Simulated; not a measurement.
# Collinear magnetic orders of hypothetical SrFeTe3, part 2 of 2

Does hypothetical SrFeTe3 prefer parallel or opposed moments?

Plane-wave spin-polarised DFT; first run at PBE with U = 4.5 eV on Fe d; each input names its own settings.

So far, largest site moment (μB): step 3 (relaxation) 3.06; step 4 (start 1: ferro +) 3.06.

In doubt: couplings from runs with rigid moments are approximate, which bears on exchange couplings and what follows from them.

### 5. Start 2: antiferro q=(1/2,1/2,1/2) +−

Level of this step: PBE with U = 4.5 eV on Fe d; plane-wave spin-polarised DFT, collinear, default PAW files, self-consistent single point.

Wavevectors q are in fractions of the reciprocal vectors of the first cell as typed.

Opposed moments come next; the k mesh has the same density, so that energies compare.

To compare like with like, the orbital state of the lowest run so far is carried over.

This order needs a doubled cell of 10 atoms.

input.yaml

```yaml
crystal:
  lattice:
    - [10.85516794, 0.0, 0.0]
    - [5.42758397, 5.42758397, 0.0]
    - [5.42758397, 0.0, 5.42758397]
  atoms:
    - { symbol: Sr, position: [0.0, 0.0, 0.0] }
    - { symbol: Sr, position: [0.5, 0.0, 0.0] }
    - { symbol: Fe, position: [0.75, 0.5, 0.5], spin: 4.0 }
    - { symbol: Fe, position: [0.25, 0.5, 0.5], spin: -4.0 }
    - { symbol: Te, position: [0.5, 0.5, 0.5] }
    - { symbol: Te, position: [0.0, 0.5, 0.5] }
    - { symbol: Te, position: [0.0, 0.0, 0.5] }
    - { symbol: Te, position: [0.5, 0.0, 0.5] }
    - { symbol: Te, position: [0.0, 0.5, 0.0] }
    - { symbol: Te, position: [0.5, 0.5, 0.0] }
magnetization:
  spin_polarized: true
kpoints:
  mp_grid: { grid: [2, 4, 4] }
hamiltonian:
  xc: pbe
  hubbard:
    occupation_matrices:
      a1_more:
        matrix:
          - [0.9325, 0.0, 0.0, 0.0, 0.0]
          - [0.0, 0.9962, 0.0, 0.0, 0.0]
          - [0.0, 0.0, 0.9962, 0.0, 0.0]
          - [0.0, 0.0, 0.0, 0.9325, 0.0]
          - [0.0, 0.0, 0.0, 0.0, 0.9962]
      a1_less:
        matrix:
          - [0.7872, 0.0, 0.0, 0.0, 0.0]
          - [0.0, 0.0433, 0.0, 0.0, 0.0]
          - [0.0, 0.0, 0.0433, 0.0, 0.0]
          - [0.0, 0.0, 0.0, 0.7872, 0.0]
          - [0.0, 0.0, 0.0, 0.0, 0.0433]
    sites:
      - { site: 2, l: d, u_eff: 4.5, starting_ns: [{ spin: up, occupation_matrix: a1_more }, { spin: down, occupation_matrix: a1_less }] }
      - { site: 3, l: d, u_eff: 4.5, starting_ns: [{ spin: up, occupation_matrix: a1_less }, { spin: down, occupation_matrix: a1_more }] }
scf:
  occupations: { method: fermi_dirac, width: 0.1 }
  lower_state_search: "off"
checkpoint:
  write: ground.run
  compress: false
  write_wavefunctions: false
  write_every: 100000
```

On the command line:

```
dft run input.yaml --threads 2 --pin off --max-ram 5120MiB --backend cpu --events-out ev --progress --plain --runs-dir out
```

Numbers of over 12 decimals in the logs are rounded to 6 here.

Log:

```text
[...]
Crystal: 10 atoms, lattice volume = 319.779 Å³
Basis set: ecut = 420 eV, 6231 PW (Γ)
Bands: 94, of which v1, the nominal top of the filled ones, is band 74 counted from 1 (73 counted from 0)
Symmetry: 48 space group operations
[...]
k-points: 6 of 32
[...]
Starting moments: Σ|m| = 8 μB on 2 of 10 sites
Starting magnetic order: antiferromagnet; a translation exchanges its spin sublattices: spin-degenerate at every k-point
[...]
the translation (0.5, 0, 0) carries every atom to within crystal.symmetry.tolerance of an atom of its element with the starting moment reversed, but both spin channels are solved: the dense FFT box has an odd point count along it
[...]
SCF iter  18: F=-57929.334538 eV  HF=-57929.334538 eV  |F-HF|=5.75e-10  |Δ(HF+E_count)|=  6.26e-10  Δρ=5.64e-7 (↑5.64e-7 ↓4.50e-7)  dr2=1.87e-9  dr2_m=3.80e-10  M=-0.000 μB ∫|m|=6.787 μB  ethr=1.28e-11  ⟨swp⟩=1.1  Hψ=2429  notcnv=0
WARN: hamiltonian.hubbard: on 2 of 4 specified blocks the occupation matrix of this SCF's result fails the test of the specified filling. At site 2 ↓ (sites count from 0 in the list of atoms of the cell that this SCF solves) the least filled combination of the orbitals specified full has occupation 0.744, and the fullest combination of the orbitals specified empty has occupation 0.048; the filling counts as kept wher [...]
SCF 1 converged in 18 iterations: F = -57929.334538 eV  dr2 = 1.87e-9
[...]
SCF converged after 18 iterations
an eigenvalue changed by more than its tolerance at an iteration that met the thresholds in force, so the SCF went on 1 time: the last check found none over its tolerance
Magnetization: -0.0000 μB (74.0000 up, 74.0000 down)
Absolute magnetization: 6.7924 μB (∫|ρ↑−ρ↓|, with the PAW one-centre terms)
[...]
Per-site moments (μB) at R_I (Å): [(1.4533780893348786e-8, 1.583126), (1.4533781765256366e-8, 1.583126), (3.176093, 1.119439), (-3.176094, 1.119439), (6.164401941468307e-8, 1.119439), (6.164401845038839e-8, 1.119439), (6.164401898843422e-8, 1.119439), (6.164401874604794e-8, 1.119439), (6.164401901713318e-8, 1.119439), (6.164401898487634e-8, 1.119439)]
Free energy (F): -57929.334538 eV
[...]
Internal energy: -57929.156548 eV  (E = F + TS)
E sigma→0 (E₀):  -57929.245543 eV
Entropy (-TS):   -0.177990 eV (-17.799 meV/atom)
Fermi energy:    8.464881 eV
[...]
--- Specified on-site occupations, and those of the state reported ---
  electrons in the specified blocks: 13.1158 specified, 13.0420 found
  site 3 (l=d) ↑: largest change of an orbital's occupation 0.0434; electrons 1.7043 specified, 1.6305 found; spectral distance 0.0619
  site 2 (l=d) ↓: largest change of an orbital's occupation 0.0434; electrons 1.7043 specified, 1.6305 found; spectral distance 0.0619
[...]
Occupation matrices written to <dir>
```

The job ended after 29 s (2 threads of Arm Neoverse V1, shared host; peak memory 1 GiB; 57 s of CPU time).

Site moment by atom:

```csv
atom,site moment (μB)
Sr1,0.00
Sr2,0.00
Fe3,3.18
Fe4,-3.18
Te5,0.00
Te6,0.00
Te7,0.00
Te8,0.00
Te9,0.00
Te10,0.00
```

The program warns that the typed orbital occupations were not kept in this run.

The run ends antiferromagnetic, with moments up to 3.18 μB, 8.95 meV an atom below the first run in free energy.

### 6. Order 3, typed as antiferro q=(0,0,1/2) +−

A self-consistent run from these starting moments shows which magnetic state they lead to.

To compare like with like, the orbital state of the lowest run so far is carried over.

The cell is doubled to 10 atoms to hold this order.

This run holds the same structure in another cell (a 10.855 → 5.428 Å, b 7.676 → 5.428 Å, c 7.676 → 10.855 Å, α 60.0 → 90.0°, β 45.0 → 90.0°, γ 45.0 → 90.0°).

input.yaml

```yaml
crystal:
  lattice:
    - [5.42758397, 0.0, 0.0]
    - [0.0, 5.42758397, 0.0]
    - [0.0, 0.0, 10.85516794]
  atoms:
    - { symbol: Sr, position: [0.0, 0.0, 0.0] }
    - { symbol: Sr, position: [0.0, 0.0, 0.5] }
    - { symbol: Fe, position: [0.5, 0.5, 0.25], spin: 4.0 }
    - { symbol: Fe, position: [0.5, 0.5, 0.75], spin: -4.0 }
    - { symbol: Te, position: [0.0, 0.5, 0.25] }
    - { symbol: Te, position: [0.0, 0.5, 0.75] }
    - { symbol: Te, position: [0.5, 0.0, 0.25] }
    - { symbol: Te, position: [0.5, 0.0, 0.75] }
    - { symbol: Te, position: [0.5, 0.5, 0.0] }
    - { symbol: Te, position: [0.5, 0.5, 0.5] }
magnetization:
  spin_polarized: true
kpoints:
  mp_grid: { grid: [4, 4, 2] }
hamiltonian:
  xc: pbe
  hubbard:
    occupation_matrices:
      a1_more:
        matrix:
          - [0.9502, 0.0, 0.0, 0.0, 0.0]
          - [0.0, 0.9967, 0.0, 0.0, 0.0]
          - [0.0, 0.0, 0.9967, 0.0, 0.0]
          - [0.0, 0.0, 0.0, 0.9502, 0.0]
          - [0.0, 0.0, 0.0, 0.0, 0.9967]
      a1_less:
        matrix:
          - [0.7438, 0.0, 0.0, 0.0, 0.0]
          - [0.0, 0.0477, 0.0, 0.0, 0.0]
          - [0.0, 0.0, 0.0477, 0.0, 0.0]
          - [0.0, 0.0, 0.0, 0.7438, 0.0]
          - [0.0, 0.0, 0.0, 0.0, 0.0477]
    sites:
      - { site: 2, l: d, u_eff: 4.5, starting_ns: [{ spin: up, occupation_matrix: a1_more }, { spin: down, occupation_matrix: a1_less }] }
      - { site: 3, l: d, u_eff: 4.5, starting_ns: [{ spin: up, occupation_matrix: a1_less }, { spin: down, occupation_matrix: a1_more }] }
scf:
  occupations: { method: fermi_dirac, width: 0.1 }
  lower_state_search: "off"
checkpoint:
  write: ground.run
  compress: false
  write_wavefunctions: false
  write_every: 100000
```

Log:

```text
[...]
Crystal: 10 atoms, lattice volume = 319.779 Å³
Basis set: ecut = 420 eV, 6297 PW (Γ)
Bands: 94, of which v1, the nominal top of the filled ones, is band 74 counted from 1 (73 counted from 0)
Symmetry: 16 space group operations
[...]
k-points: 12 of 32
[...]
Starting moments: Σ|m| = 8 μB on 2 of 10 sites
[...]
Free energy (F): -57929.287773 eV
[...]
Internal energy: -57929.100945 eV  (E = F + TS)
E sigma→0 (E₀):  -57929.194359 eV
Entropy (-TS):   -0.186828 eV (-18.683 meV/atom)
Fermi energy:    8.423450 eV
[...]
--- Specified on-site occupations, and those of the state reported ---
  electrons in the specified blocks: 13.0424 specified, 13.0913 found
[...]
Occupation matrices written to <dir>
[key lines of the parts left out:]
SCF converged after 18 iterations
Magnetization: -0.0000 μB (74.0000 up, 74.0000 down)
```

It took 44 s on 2 threads; peak memory 1.1 GiB; 88 s of CPU time.

Site moment by atom:

```csv
atom,site moment (μB)
Sr1,0.00
Sr2,0.00
Fe3,3.11
Fe4,-3.11
Te5,0.01
Te6,-0.01
Te7,0.01
Te8,-0.01
Te9,0.00
Te10,0.00
```

The run ends antiferromagnetic, with moments up to 3.11 μB, 4.27 meV an atom below the first run in free energy.

### 7. Order 4, typed as antiferro q=(0,1/2,1/2) +−

To compare like with like, the orbital state of the lowest run so far is carried over.

This order needs a doubled cell of 10 atoms.

This run holds the same structure in another cell (b 5.428 → 10.855 Å, c 10.855 → 7.676 Å, α 90.0 → 45.0°).

input.yaml, the sections that differ from step 6:

```yaml
crystal:
  lattice:
    - [5.42758397, 0.0, 0.0]
    - [0.0, 10.85516794, 0.0]
    - [0.0, 5.42758397, 5.42758397]
  atoms:
    - { symbol: Sr, position: [0.0, 0.0, 0.0] }
    - { symbol: Sr, position: [0.0, 0.5, 0.0] }
    - { symbol: Fe, position: [0.5, 0.0, 0.5], spin: 4.0 }
    - { symbol: Fe, position: [0.5, 0.5, 0.5], spin: -4.0 }
    - { symbol: Te, position: [0.0, 0.0, 0.5] }
    - { symbol: Te, position: [0.0, 0.5, 0.5] }
    - { symbol: Te, position: [0.5, 0.75, 0.5] }
    - { symbol: Te, position: [0.5, 0.25, 0.5] }
    - { symbol: Te, position: [0.5, 0.25, 0.0] }
    - { symbol: Te, position: [0.5, 0.75, 0.0] }
kpoints:
  mp_grid: { grid: [4, 2, 4] }
# magnetization, hamiltonian, scf, checkpoint: as in step 6
```

Log:

```text
[...]
Crystal: 10 atoms, lattice volume = 319.779 Å³
Basis set: ecut = 420 eV, 6255 PW (Γ)
Bands: 94, of which v1, the nominal top of the filled ones, is band 74 counted from 1 (73 counted from 0)
Symmetry: 16 space group operations
[...]
k-points: 12 of 32
[...]
Starting moments: Σ|m| = 8 μB on 2 of 10 sites
[...]
Free energy (F): -57929.318996 eV
[...]
Internal energy: -57929.134490 eV  (E = F + TS)
E sigma→0 (E₀):  -57929.226743 eV
Entropy (-TS):   -0.184506 eV (-18.451 meV/atom)
Fermi energy:    8.438685 eV
[...]
--- Specified on-site occupations, and those of the state reported ---
  electrons in the specified blocks: 13.0424 specified, 13.0642 found
[...]
Occupation matrices written to <dir>
[key lines of the parts left out:]
SCF converged after 20 iterations
Magnetization: 0.0000 μB (74.0000 up, 74.0000 down)
```

Run time: 66 s. Hardware: 2 threads; peak memory 1.2 GiB; 2.2 min of CPU time.

The run ends antiferromagnetic, with moments up to 3.15 μB, 7.40 meV an atom below the first run in free energy.

### 8. Start 5: ferro +

The same order again, its shells started from the orbital state of the lowest run.

input.yaml

```yaml
crystal:
  lattice:
    - [5.42758397, 0.0, 0.0]
    - [0.0, 5.42758397, 0.0]
    - [0.0, 0.0, 5.42758397]
  atoms:
    - { symbol: Sr, position: [0.0, 0.0, 0.0] }
    - { symbol: Fe, position: [0.5, 0.5, 0.5], spin: 4.0 }
    - { symbol: Te, position: [0.0, 0.5, 0.5] }
    - { symbol: Te, position: [0.5, 0.0, 0.5] }
    - { symbol: Te, position: [0.5, 0.5, 0.0] }
magnetization:
  spin_polarized: true
kpoints:
  mp_grid: { grid: [4, 4, 4] }
hamiltonian:
  xc: pbe
  hubbard:
    occupation_matrices:
      a1_more:
        matrix:
          - [0.9502, 0.0, 0.0, 0.0, 0.0]
          - [0.0, 0.9967, 0.0, 0.0, 0.0]
          - [0.0, 0.0, 0.9967, 0.0, 0.0]
          - [0.0, 0.0, 0.0, 0.9502, 0.0]
          - [0.0, 0.0, 0.0, 0.0, 0.9967]
      a1_less:
        matrix:
          - [0.7438, 0.0, 0.0, 0.0, 0.0]
          - [0.0, 0.0477, 0.0, 0.0, 0.0]
          - [0.0, 0.0, 0.0477, 0.0, 0.0]
          - [0.0, 0.0, 0.0, 0.7438, 0.0]
          - [0.0, 0.0, 0.0, 0.0, 0.0477]
    sites:
      - { site: 1, l: d, u_eff: 4.5, starting_ns: [{ spin: up, occupation_matrix: a1_more }, { spin: down, occupation_matrix: a1_less }] }
scf:
  occupations: { method: fermi_dirac, width: 0.1 }
  lower_state_search: "off"
checkpoint:
  write: ground.run
  compress: false
  write_wavefunctions: false
  write_every: 100000
```

Log:

```text
[...]
Crystal: 5 atoms, lattice volume = 159.889 Å³
Basis set: ecut = 420 eV, 3119 PW (Γ)
Bands: 47, of which v1, the nominal top of the filled ones, is band 37 counted from 1 (36 counted from 0)
Symmetry: 48 space group operations
[...]
k-points: 10 of 64
[...]
Starting moments: Σ|m| = 4 μB on 1 of 5 sites
[...]
Free energy (F): -28964.622521 eV
[...]
Internal energy: -28964.533828 eV  (E = F + TS)
E sigma→0 (E₀):  -28964.578174 eV
Entropy (-TS):   -0.088693 eV (-17.739 meV/atom)
Fermi energy:    8.429165 eV
[...]
--- Specified on-site occupations, and those of the state reported ---
  electrons in the specified blocks: 6.5212 specified, 6.5578 found
[...]
Occupation matrices written to <dir>
[key lines of the parts left out:]
SCF converged after 18 iterations
Magnetization: 3.1052 μB (38.5526 up, 35.4474 down)
```

The job ended after 12 s (2 threads; peak memory 0.54 GiB; 23 s of CPU time).

The run ends ferromagnetic, with moments up to 3.06 μB.

It ends on the same state as the earlier run of this order.

### 9. Ranking

Lowest of the starts tried; no proof of the ground state. Ranking, by row:

```csv
typed order,final state,order kept,energy over the lowest (meV an atom),energy (meV a magnetic atom),largest moment (μB),net moment (μB a cell),atoms
"antiferro q=(1/2,1/2,1/2) +-",antiferromagnetic,yes,0,0,3.176,0,10
"antiferro q=(0,1/2,1/2) +-",antiferromagnetic,yes,1.554,7.771,3.152,0,10
"antiferro q=(0,0,1/2) +-",antiferromagnetic,yes,4.676,23.38,3.114,0,10
ferro +,ferromagnetic,yes,8.95,44.75,3.063,3.105,5
```

### 10. Do the couplings give these energies?

Couplings from a run on the lowest state (rigid moments), for some of the shells:

```csv
pair,distance (Å),mean J (meV),range within the shell (meV)
Fe–Fe,5.43,-3.20,0
Fe–Fe,7.68,-0.342,0
```

With E = −Σ J e·e over ordered pairs, summed pair by pair out to 9.40 Å, the orders cost (meV a magnetic atom):

```csv
typed order,self-consistent,from the couplings
"antiferro q=(1/2,1/2,1/2) +-",0.0,0.0
"antiferro q=(0,1/2,1/2) +-",7.8,5.6
"antiferro q=(0,0,1/2) +-",23.4,20.2
ferro +,44.7,36.7
```

### 11. Outcome

```
lowest state found                : antiferromagnetic (typed antiferro q=(1/2,1/2,1/2) +−)
largest site moment in that state : 3.18 μB
net moment a cell in that state   : 0 μB
next state                        : antiferromagnetic, 7.77 meV a magnetic atom higher
```

What this shows: Of the runs that finished, the antiferromagnetic state from the start «antiferro q=(1/2,1/2,1/2) +−» lies lowest, with moments up to 3.18 μB, 7.8 meV a magnetic atom below the next, another antiferromagnetic state. The moments on Fe change by no more than 4 % between the orders, so they keep their size. Some runs did not keep the orbital occupations they were started from; how far that moves their energies was not tested. The couplings rank the orders as the self-consistent runs do; the largest miss is 8.02 meV, on an order at 44.7 meV. These are free energies at a smearing of 0.1 eV. Over both relaxations the volume changed by +99.5 %. The shortest Fe–Fe distance went from 4.31 to 5.43 Å.

What this leaves open: Only free energies at a smearing of 0.1 eV are compared; with states at the Fermi level the differences shift at zero width. Only the starts of this study were tried; further patterns, canted and longer-period orders are not in the ranking. The program's own search for lower states was off in the run that this rests on. This state has no gap, for one spin at least. Whether the real crystal is a metal was not checked: correlation or a distortion that this level or cell lacks can open a gap in such compounds, and a U can create order in a metal. The compound is invented; its stability against other structures was not tested.

[Logs and program files are shortened in this print: banners, set-up blocks, solver, clock and traceback lines can be left out without a mark of their own.]

[Logs are printed without paths, hosts, clocks, repeated set-up lines and the standing remarks that a program may print on its own settings, such as how far it seeks lower states.]

[Hosts, paths, dates, database ids (printed as entryN), source tags and the programs' standing remarks are cut or masked in the printed files.]

[Where a cell is said to come from a database of computed structures, the database is the Materials Project.]
